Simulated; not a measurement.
# Ge3N4 (P6_3/m): converging the G0W0 gap, part 2 of 2

Wanted: a G0W0 gap for Ge3N4 (P6_3/m) that is converged in bands and cutoff, or an estimate of the limit.

G0W0 on PBE, plane waves, PAW. Known limits of the many-body steps: not at the basis limit; no spin-orbit coupling; coarse k mesh.

So far. Step 4 (795 empty bands, screening to 160 eV): Against the run with 3×3×4 mesh, 369 empty bands, screening to 96 eV, the gap moves by −0.004 eV.

### Step 5. Changing the frequency model: 3×3×4 mesh, 369 empty bands, screening to 96 eV, plasmon pole

A plasmon pole stands in for the full frequency dependence of the screening; this run shows what that costs in accuracy. Bands and cutoff differ from the step before, so it is read against an earlier run that matches them.

The input, input.yaml:

```yaml
crystal:
  lattice:
    - [8.0509314886, 0.0, 0.0]
    - [-4.0254657443, 6.9723111933, 0.0]
    - [0.0, 0.0, 3.08352139]
  atoms:
    - { symbol: Ge, position: [0.8291483, 0.2354845, 0.75] }
    - { symbol: Ge, position: [0.5936638, 0.8291483, 0.25] }
    - { symbol: Ge, position: [0.2354845, 0.4063362, 0.25] }
    - { symbol: Ge, position: [0.7645155, 0.5936638, 0.75] }
    - { symbol: Ge, position: [0.4063362, 0.1708517, 0.75] }
    - { symbol: Ge, position: [0.1708517, 0.7645155, 0.25] }
    - { symbol: "N", position: [0.66666667, 0.33333333, 0.75] }
    - { symbol: "N", position: [0.33333333, 0.66666667, 0.25] }
    - { symbol: "N", position: [0.6696316, 0.97271698, 0.75] }
    - { symbol: "N", position: [0.69691462, 0.6696316, 0.25] }
    - { symbol: "N", position: [0.97271698, 0.30308538, 0.25] }
    - { symbol: "N", position: [0.02728302, 0.69691462, 0.75] }
    - { symbol: "N", position: [0.3303684, 0.02728302, 0.25] }
    - { symbol: "N", position: [0.30308538, 0.3303684, 0.75] }
kpoints:
  mp_grid: { grid: [3, 3, 4] }
hamiltonian:
  xc: pbe
scf:
  occupations: { method: fixed }
gw:
  n_empty_bands: 369
  ecut_chi: 96
  qp_bands: [v4, c4]
  qp_kpoints: band_edges
  screening: { model: godby_needs }
```

The run is started by

```bash
$ dft run input.yaml --threads 2 --pin off --max-ram 92160MiB --backend cuda --events-out ev --progress --plain --runs-dir out --devices 1 --max-vram 13GiB  # rebuilt from the run's record
```

Numbers of over 12 decimals in the logs are rounded to 6 here.

The program printed:

```text
GPUs: using 1 of 1 available (devices: 1).
[...]
GPU FFT provider: cuFFT
GPU libraries: cuBLAS 13.8.2, cuFFT 12.4.0, cuSOLVER 12.3.4
Crystal: 14 atoms, lattice volume = 173.089 Å³
Basis set: ecut = 420 eV, 3377 PW (Γ)
Bands: 76, of which v1, the nominal top of the filled ones, is band 62 counted from 1 (61 counted from 0)
Symmetry: 12 space group operations
[...]
k-points: 9 of 36
[...]
0    66     12.5878    -9.5351    -4.3107   -14.6742  0.8345    13.4192    13.4161  root
[...]
8    63     12.9077   -10.9436    -4.2559   -16.1671  0.8291    13.8795    13.8752  root
     8    64     12.9077   -10.9436    -4.2559   -16.1671  0.8291    13.8795    13.8752  root
     8    65     13.9287   -10.8353    -4.3127   -16.2002  0.8248    14.9859    14.9810  root
     8    66     13.9287   -10.8353    -4.3127   -16.2002  0.8248    14.9859    14.9810  root
[key lines of the parts left out:]
SCF converged after 8 iterations
Free energy (F): -28841.831923 eV
Fermi energy:    8.881377 eV
```

Run time: 26 s. Hardware: 1 × NVIDIA H100 80GB HBM3 (shared by 6 runs) with 2 threads of AMD EPYC 7R13 (Zen 3), shared host; peak memory 2.2 GiB.

This step gave:

- bands summed: 431
- plasmon-pole fit frequency: 31.43 eV
- RPA ε∞ on this mesh (eigenvalues): 4.889, 4.889, 5.521
- plane waves in the screening matrix: 377
- G0W0 gap on the mesh: 3.643 eV
- k of the valence top: 0, 0, 0
- k of the conduction bottom: 0, 0, 0
- starting gap on the mesh: 2.161 eV
- least direct G0W0 gap on the computed points: 3.643 eV

Against the run with 3×3×4 mesh, 369 empty bands, screening to 96 eV, the gap moves by +0.001 eV.

### Step 6. Changing the files: 3×3×4 mesh, 369 empty bands, screening to 96 eV, hard PAW files

Other atomic data (hard PAW) test the pseudisation: the cutoff goes from 420 to 870 eV, with the same valence electrons.

Changes to input.yaml since step 5:

```diff
@@ -24,2 +24,3 @@
   xc: pbe
+  pseudopotentials: { kind: paw, source: dft }
 scf:
@@ -31,2 +32,2 @@
   qp_kpoints: band_edges
-  screening: { model: godby_needs }
+  screening: { model: contour_deformation }
```

The program printed:

```text
GPUs: using 1 of 1 available (devices: 1).
[...]
GPU FFT provider: cuFFT
GPU libraries: cuBLAS 13.8.2, cuFFT 12.4.0, cuSOLVER 12.3.4
Crystal: 14 atoms, lattice volume = 173.089 Å³
Basis set: ecut = 870 eV, 10161 PW (Γ)
Bands: 76, of which v1, the nominal top of the filled ones, is band 62 counted from 1 (61 counted from 0)
Symmetry: 12 space group operations
[...]
k-points: 9 of 36
[...]
0    66     13.6690    -9.5358    -4.3179   -14.6689  0.8180    14.4907    14.4842  root
[...]
8    63     13.9955   -10.9413    -4.2714   -16.1577  0.8134    14.9491    14.9406  root
     8    64     13.9955   -10.9413    -4.2714   -16.1577  0.8134    14.9491    14.9406  root
     8    65     15.0137   -10.8398    -4.3423   -16.1977  0.8070    16.0405    16.0294  root
     8    66     15.0137   -10.8398    -4.3423   -16.1977  0.8070    16.0405    16.0294  root
[key lines of the parts left out:]
SCF converged after 10 iterations
Free energy (F): -28867.221895 eV
Fermi energy:    9.963137 eV
```

The job ended after 60 s (1 × NVIDIA H100 80GB HBM3 (shared by 6 runs) with 2 threads; peak memory 2.2 GiB).

This step gave:

| Quantity | Value |
| --- | --- |
| bands summed | 431 |
| RPA ε∞ on this mesh (eigenvalues) | 4.877, 4.877, 5.503 |
| plane waves in the screening matrix | 377 |
| G0W0 gap on the mesh | 3.665 eV |
| k of the valence top | 0, 0, 0 |
| k of the conduction bottom | 0, 0, 0 |
| starting gap on the mesh | 2.181 eV |
| least direct G0W0 gap on the computed points | 3.665 eV |

Against the run with 3×3×4 mesh, 369 empty bands, screening to 96 eV, the gap moves by +0.02 eV, while the start moved by +0.02 eV.

### Step 7. Convergence and cost

Times are wall times on 1 × NVIDIA H100 80GB HBM3 (shared by 6 runs) with 2 threads of AMD EPYC 7R13 (Zen 3), shared host, good to a factor of about two.

```tsv
mesh	files	frequency	bands summed	cutoff (eV)	start (eV)	G0W0 (eV)	time	host memory (GiB)
3×3×4	default PAW	contour deformation	192	48	2.161	3.471	8.4 s	1.2
3×3×4	default PAW	contour deformation	431	96	2.161	3.642	18 s	1.5
3×3×4	default PAW	contour deformation	857	160	2.161	3.639	39 s	2.4
3×3×4	default PAW	plasmon pole	431	96	2.161	3.643	26 s	2.2
3×3×4	hard PAW	contour deformation	431	96	2.181	3.665	60 s	2.2
```

The parts of the quasiparticle energy at the two band edges (eV; QP = start + Σx + Σc − Vxc):

```tsv
run	edge	start	Σx	Σc	Vxc	Z	QP
192 bands	valence top	8.88	-22.51	4.18	-18.24	0.77	8.80
192 bands	conduction bottom	11.04	-12.85	-3.57	-17.65	0.82	12.27
431 bands	valence top	8.88	-22.51	3.79	-18.24	0.77	8.41
431 bands	conduction bottom	11.04	-12.85	-3.79	-17.65	0.81	12.05
857 bands	valence top	8.88	-22.51	3.51	-18.24	0.76	8.13
857 bands	conduction bottom	11.04	-12.85	-4.07	-17.65	0.80	11.77
```

### Step 8. Outcome

```json
{
 "192 bands, 48 eV": "3.471 eV",
 "431 bands, 96 eV": "3.642 eV",
 "857 bands, 160 eV": "3.639 eV",
 "mesh and start": "3×3×4, PBE"
}
```

What this shows: From 192 to 857 bands the gap moves by +0.17 eV while the time grows 4.7-fold. Σc changes by −0.67 eV at the valence top and −0.50 eV at the conduction bottom, so the levels themselves move more than the gap between them. The gap turns back along the series, so no limit is drawn from it. The plasmon-pole model gives +0.001 eV against contour deformation, 0 % of the correction, and saved no time in this program. Hard PAW files move the gap by +0.02 eV at equal bands and cutoff, +0.02 eV of it in the start. The 3×3×4 mesh is coarse for this cell (its supercell is 12 Å along the shortest edge). The RPA ε∞ on it, from the PBE start, is 4.87 and 5.50; such meshes misread the long-range screening, most where the gap is narrow. The many-body steps are scalar-relativistic: spin-orbit coupling is not in them.

[Paths, hosts, dates, memory and timing lines, banners, echoed tables and standing remarks are left out of the program output.]

[Logs are printed without paths, hosts, clocks, repeated set-up lines and the standing remarks that a program may print on its own settings, such as how far it seeks lower states.]

[Runs of the session that timed out or met a known fault of the program may be left out.]

[Cells called generated may have been cut or substituted from an entry of the Crystallography Open Database or the Materials Project.]

[Hosts, paths, dates, database ids (printed as entryN), source tags and the programs' standing remarks are cut or masked in the printed files.]
